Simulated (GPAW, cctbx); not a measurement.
# Ni: deformation density and structure factors from DFT

Question: by how much does bonding change the X-ray structure factors of Ni, how firmly does DFT give the change, and what does a routine refinement make of it?

**The experiment.** Quantitative convergent-beam electron diffraction near zone axes, 10 to 20 patterns a value, Debye–Waller factors refined with them and taken out, at 100 K (X. Sang, A. Kulovits, G. Wang and J. Wiezorek, arXiv:1210.6381 (2012)). Static X-ray structure factors in e per atom, the cell's value over the absolute value of its phase sum: 111 20.46 ± 0.02, 200 19.13 ± 0.02.

The cell is fixed at the measured lattice constants. All numbers below are calculated, apart from the measured values cited.

Structure: Fm-3m (no. 225), a = 3.5110 Å, b = 3.5110 Å, c = 3.5110 Å, α = 90.00°, β = 90.00°, γ = 90.00°.

```csv
atom,mult.,x,y,z
Ni1,4,0,0,0
```

### 1. The all-electron density

X-rays see the whole electron density, so the PAW density is rebuilt with its core regions. Subtracting spherical free atoms from the same code cancels the cores and leaves the deformation density Δρ, the part due to bonding.

Settings: PBE, 700 eV, 19×19×19 k-points, Fermi–Dirac width 0.05 eV, spin-polarised; primitive cell of 1 atom.

```console
$ OMP_NUM_THREADS=1 mpirun -n 4 gpaw python run.py > gpaw.log
```

```text
|iter:   1|       0s |   -7.084896 | +0.35 |       |  +1.5013|
|iter:   2|       1s |   -7.100641 | -2.22 | -1.26 |  +1.4679|
|iter:   3|       3s |   -7.289299 | -2.16 | -1.28 |  +0.9122|
...
|iter:   8|      12s |   -7.285105c| -6.73 | -3.53 |  +0.6583|
|iter:   9|      14s |   -7.285098c| -6.84 | -3.87 |  +0.6589|
|iter:  10|      16s |   -7.285098c| -7.87c| -4.78c|  +0.6589|
```

```text
grid (32, 32, 32)  electrons 28.000  moved by bonding 0.116 e
deformation density beyond 0.5 A of the nuclei: max 0.194, min -0.059 e/A^3
atom        x       y       z   Voronoi charge  moment
Ni1    0.0000  0.0000  0.0000      0.000       0.70
mean inner potential of superposed free atoms 27.810 V
total magnetic moment 0.659 muB
```

Deformation density in a plane through the shortest contact of the Ni atom at the origin, in 0.01 e/Å³ (clipped at ±99); x from -1.6 to 4.1 Å, y from 2.4 down to -2.4 Å:

```text
  .   .   0  -3   1  -1   1   .   .   1  -1   1  -3  -1   .   .
  .   .   .  -2   1  -1   1   .   .   1  -1   1  -2   .   .   .
  0   2   0  -2   1   0  -2   2   1  -2   0   1  -2   0   2   0
  0  -2   0   1   1   1   1  -1  -1   1   1   1   1   0  -2   0
  1   1   1  -2  -3  -2   0   1   1   0  -2  -3  -2   1   1   1
 -1   1  -2   1   .   1  -2   0   0  -2   1   .   1  -2   1  -1
 -2   1  -2   0   .   .   0   0   0   0   .   .   0  -2   1  -2
 -1   1  -2   1   .   1  -2   0   0  -2   1   .   1  -2   1  -1
  1   1   1  -2  -3  -2   0   1   1   0  -2  -3  -2   1   1   1
  0  -2   0   1   1   1   1  -1  -1   1   1   1   1   0  -2   0
  0   2   0  -2   1   0  -2   1   2  -2   0   1  -2   0   2   0
  .   .   .  -2   1  -1   1   .   .   1  -1   1  -2   .   .   .
  .   .  -1  -3   1  -1   1   .   .   1  -1   1  -3   0   .   .
```

Atoms in or within 0.15 Å of the plane: Ni (3.7, 2.1), Ni (3.7, -2.1), Ni (2.5, 0.0), Ni (1.2, 2.1), Ni (1.2, -2.1), Ni (0.0, 0.0), Ni (-1.2, 2.1), Ni (-1.2, -2.1) Å. Dots mark points within about 0.45 Å of a nucleus; large values next to them are atomic features.

Along the shortest contact from the Ni atom at the map's origin, Ni–Ni at 2.48 Å, Δρ is +0.01 e/Å³ at the midpoint: little piles up between the atoms, as is usual in a metallic crystal, which this run finds. Point values carry grid noise of about 0.01 e/Å³. The cell's moment is 0.66 μB; the largest inside an atomic sphere is 0.70 μB. The run needed 10 iterations, 28 s on 4 cores of Arm Neoverse N1 (shared host), peak memory 0.66 GiB.

### 2. Structure factors

The Fourier components of Δρ, added to those of the free atoms, give the static X-ray structure factors; the Mott–Bethe relation turns them into the Fourier components V of the potential that fast electrons feel.

```text
static structure factors of the conventional cell: F in electrons, V (Mott-Bethe) in volts
   h  k  l      d  |F| table  |F| free   |F| DFT   change   |V| free  |V| DFT  change %
   1  1  1  2.0271    82.057    81.574    81.653    0.079    13.240   13.206     -0.3
   0  2  0  1.7555    76.835    76.355    76.368    0.013    11.634   11.629     -0.0
   0  2  2  1.2413    61.957    61.783    61.836    0.054     8.195    8.186     -0.1
   1  3  1  1.0586    54.511    54.460    54.501    0.041     6.829    6.824     -0.1
   2  2  2  1.0135    52.478    52.453    52.425   -0.029     6.478    6.481      0.0
```

The largest X-ray change is +0.08 e on 111, 0.1 % of |F|. For electrons V goes as (Z − F)/g², so a change of F counts against Z − F, which is small at low angle and wherever the atoms' terms cancel: |V| of 111 moves by -0.3 % (13.24 to 13.21 V) against +0.1 % in |F|. The tabulated Hartree–Fock atoms differ from the free DFT atoms by up to 0.48 e, so the choice of reference atom matters too.

Against the measurement (e per atom, the cell's value over the absolute value of its phase sum):

| hkl | measured | s.u. | free atoms | PBE | error |
| --- | --- | --- | --- | --- | --- |
| 111 | 20.46 | 0.02 | 20.393 | 20.413 | -0.047 |
| 200 | 19.13 | 0.02 | 19.089 | 19.092 | -0.038 |

R = Σ|ΔF|/ΣF goes from 0.27 % for free atoms to 0.21 % with bonding; the worst miss is 111, -0.047 e, 2.3 s.u.

### 3. The functional ladder

The same geometry is run with other functionals, to see whether the bonding signal is larger than the spread between approximations. Free atoms are LDA for LDA and PBE otherwise; meta-GGAs and hybrids keep PBE cores. Any other changed setting is in the row's label.

```csv
run,ΔF 111 (e),ΔF 022 (e),ΔF 131 (e),moved (e),R vs measured (%),time
PBE,+0.079,+0.054,+0.041,0.116,0.21,28 s
LDA,+0.090,+0.034,+0.021,0.104,0.26,36 s
RPBE,+0.091,+0.073,+0.050,0.122,0.19,34 s
revPBE,+0.088,+0.068,+0.048,0.120,0.20,42 s
SCAN,+0.078,+0.081,+0.090,0.167,0.22,2 min
r2SCAN,+0.115,+0.096,+0.087,0.152,0.17,2.1 min
PBE no spin (unsound),+0.092,+0.053,+0.036,0.112,0.20,23 s
```

At the base's settings ΔF(111) spans +0.078 to +0.115 e, a spread of 47 % of the PBE value; over the three listed reflections the spread is at most 168 %, so the sign holds and the size hangs on the functional. Against experiment the order is r2SCAN (0.17 %), RPBE (0.19 %), revPBE (0.20 %) and PBE (0.21 %), last LDA (0.26 %). The mean s.u. is 0.10 % on the same scale. The magnetic state differs between the runs (cell moments PBE 0.66, LDA 0.61, RPBE 0.67, revPBE 0.67, SCAN 0.78, r2SCAN 0.75 μB), and that enters the spread. The run marked unsound (spin polarisation left out of a ferromagnet) misses ΔF(111) by 0.013 e. Times are from shared hosts.

### 4. Refining ordinary atoms against data with bonding

Routine crystallography fits spherical atoms. To see the bias, intensities are simulated from tabulated atoms plus the DFT change ΔF, so that bonding alone can misfit (724 reflections of the full sphere, merged to the counts below, to 0.4 Å, 0.5 % proportional noise plus counting noise, assumed isotropic U as listed, Δρ smeared by the mean U) and refined with cctbx over different ranges.

| range | data | R1 | GooF | U Ni1 (true 0.0047) | largest shift (Å) | Δρ max, min (e/Å³) |
| --- | --- | --- | --- | --- | --- | --- |
| all data | 34 | 0.0020 | 1.47 | 0.0047 | 0.0000 | 0.29, -0.14 |
| low resolution, d > 0.84 | 6 | 0.0009 | 0.91 | 0.0048 | 0.0000 | 0.01, -0.08 |
| high order, d < 0.75 | 26 | 0.0026 | 1.49 | 0.0047 | 0.0000 | 0.23, -0.19 |

With all data GooF is 1.47, so the misfit of spherical atoms stands above the noise; the top residual peak lies 0.44 Å from Ni and 2.19 Å from Ni. No U is off by more than 3 s.u. at low resolution. Symmetry fixes every coordinate, so the shifts are zero by construction.

### 5. Answer

Bonding moves 0.12 e in the primitive cell of Ni and changes the structure factors of the conventional cell in the table above by at most 0.08 e (111, 0.1 %). That takes R against the measured values from 0.27 to 0.21 %. The shortest bond, Ni–Ni, has Δρ = +0.01 e/Å³ at its midpoint, with no localised bond charge. At the base's settings ΔF(111) spans +0.078 to +0.115 e, a spread of 47 % of the PBE value; over the three listed reflections the spread is at most 168 %, so the sign holds and the size hangs on the functional. With all data GooF is 1.47, so the misfit of spherical atoms stands above the noise. Limits: static density, frozen cores, no spin–orbit coupling.

[Outputs are excerpts: Python notices, other lines and further rows are left out; steps that failed or that the build refused (PBEsol, TPSS) are not shown.]

[Logs are printed without paths, hosts, clocks, repeated set-up lines and the standing remarks that a program may print on its own settings, such as how far it seeks lower states.]
